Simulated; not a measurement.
## ZnS (F-43m): free strain along [001] against strain, fitted and tested on a withheld row

The database entry behind the starting cell differs from later determinations by our own check (about 0.1 % short), so it need not match the best structure at ambient conditions.

System: ZnS (F-43m), 1 S and 1 Zn in the cell. From the study “ZnS (F-43m): modes against uniaxial strain along [110]”.

Method: DFT LDA, scalar-relativistic, plane waves, PAW; PAW set soft_1. Settings shared by all rows: cutoff 420 eV. The PAW files were made for PBE; the program adapts parts of them to the functional of the run, but their partial waves stay those of PBE, an approximation that was not tested in this session. Only the zone centre was solved, so an instability at another wavevector cannot show here.

Stress is positive in compression; energies are extrapolated to zero smearing, and E0 is that at rest; the edges not held and the atoms are relaxed in each cell.

The table, with one value held back:

```tsv
strain (%)	free strain along [001] (%)
-4	2.395
-3	1.806
-2	1.214
-1	?
0	0.000
1	-0.632
2	-1.272
3	-1.922
4	-2.585
```

Choose a law, fit it, and give the withheld free strain along [001] (strain = -1 %).

**Law.** A free edge answers a strain in proportion at first, so a cubic holds the ratio and its change. In symbols, y = c0 + c1 x + c2 x² + c3 x³, both in %, with free strain along [001] in %.

**Fit.** Least squares on 8 rows gives c0 = -0.0045629, c1 = -0.62075, c2 = -0.0057397 and c3 = -1.0354e-4.

```tsv
strain (%)	computed	fit	computed − fit
-4	2.395	2.3932	0.0018
-3	1.806	1.8088	-0.0028
-2	1.214	1.2148	-0.0008
0	0.000	-0.0046	0.0046
1	-0.632	-0.6312	-0.0008
2	-1.272	-1.2699	-0.0021
3	-1.922	-1.9213	-0.0007
4	-2.585	-2.5860	0.0010
```

At zero strain the ratio is −c1 = 0.621, the Poisson ratio for this pair of directions.

**Prediction.** At strain = -1 % the law predicts 0.6106 %. The computed value is 0.609 %, 0.0016 below the prediction (0.3 % of it). The row lies between fitted rows, so this is an interpolation. The miss is smaller than the rms residual of the fit, 0.0022.

Measured cost of this study's runs, whether or not they are used above (LDA, ZnS, 2 atoms, cutoff 420 eV), all on 4 threads of Arm Neoverse V1, shared host:

| run | k-mesh | runs | wall time |
| --- | --- | --- | --- |
| cell relaxation | 10×10×10 | 1 | 4.4 s |
| cell relaxation | 12×12×12 | 9 | 3.8 to 24 s each |
| DFPT phonons | 12×12×12 | 9 | 30 to 32 s each |

[Logs are printed without paths, hosts, clocks, repeated set-up lines and the standing remarks that a program may print on its own settings, such as how far it seeks lower states.]

[Hosts, paths, dates, database ids (printed as entryN), source tags and the programs' standing remarks are cut or masked in the printed files.]
